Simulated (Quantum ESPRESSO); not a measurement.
## MgS (Niningerite): pressure against volume, fitted and tested on a withheld row

System: MgS (Niningerite), 1 Mg and 1 S in the cell, space group Fm-3m. From the study “MgS (Niningerite): from strain to phonon shift”.

Method: DFT LDA, scalar-relativistic, plane waves, PseudoDojo norm-conserving pseudopotentials (Quantum ESPRESSO 7.5). Settings shared by all rows: cutoff 92 Ry, 8×8×8 k-mesh, fixed occupations, SCF threshold 1.00e-12 Ry.

Each row is one run; the cell is scaled evenly and the fractional positions agree within 0.0002.

The table, with one value held back (times on 4 MPI ranks of Arm Neoverse N1, shared host):

```
volume (Å³/atom)  pressure (GPa)  time
          15.879            5.83  19 s
          16.386               ?  18 s
          16.893            0.00  17 s
            17.4           -2.31  17 s
          17.906           -4.30  16 s
```

**Question.** What pressure should the row at volume = 16.386 Å³/atom hold? Fit a suitable law to the other rows.

**Law.** The bulk modulus is B = −dP/d ln V, and it changes with volume, so the pressure is fitted as a parabola in u = ln(V/16.893). In symbols, P = c0 + c1 u + c2 u², with pressure in GPa.

**Fit.** Least squares on 4 rows gives c0 = 0.0072953, c1 = -83.6629 and c2 = 167.719.

```
volume (Å³/atom)          u  computed     fit  computed − fit
          15.879  -0.061902      5.83   5.829           0.001
          16.893          0      0.00   0.007          -0.007
            17.4   0.029571     -2.31  -2.320           0.010
          17.906   0.058237     -4.30  -4.296          -0.004
```

At V = 16.893, where u = 0, the slope gives B = −dP/d ln V = 83.7 GPa. The fit crosses zero pressure at u = 8.7e-5, V = 16.89 Å³/atom.

**Prediction.** At volume = 16.386 Å³/atom, u = -0.030472, so the law predicts 2.712 GPa. The computed value is 2.69 GPa, 0.022 below the prediction (0.8 % of it). The row lies between fitted rows, so this is an interpolation.

[Host names and launcher messages were left out of these logs when they were recorded.]

[Logs are printed without paths, hosts, clocks, repeated set-up lines and the standing remarks that a program may print on its own settings, such as how far it seeks lower states.]

[Hosts, paths, dates, database ids (printed as entryN), source tags and the programs' standing remarks are cut or masked in the printed files.]
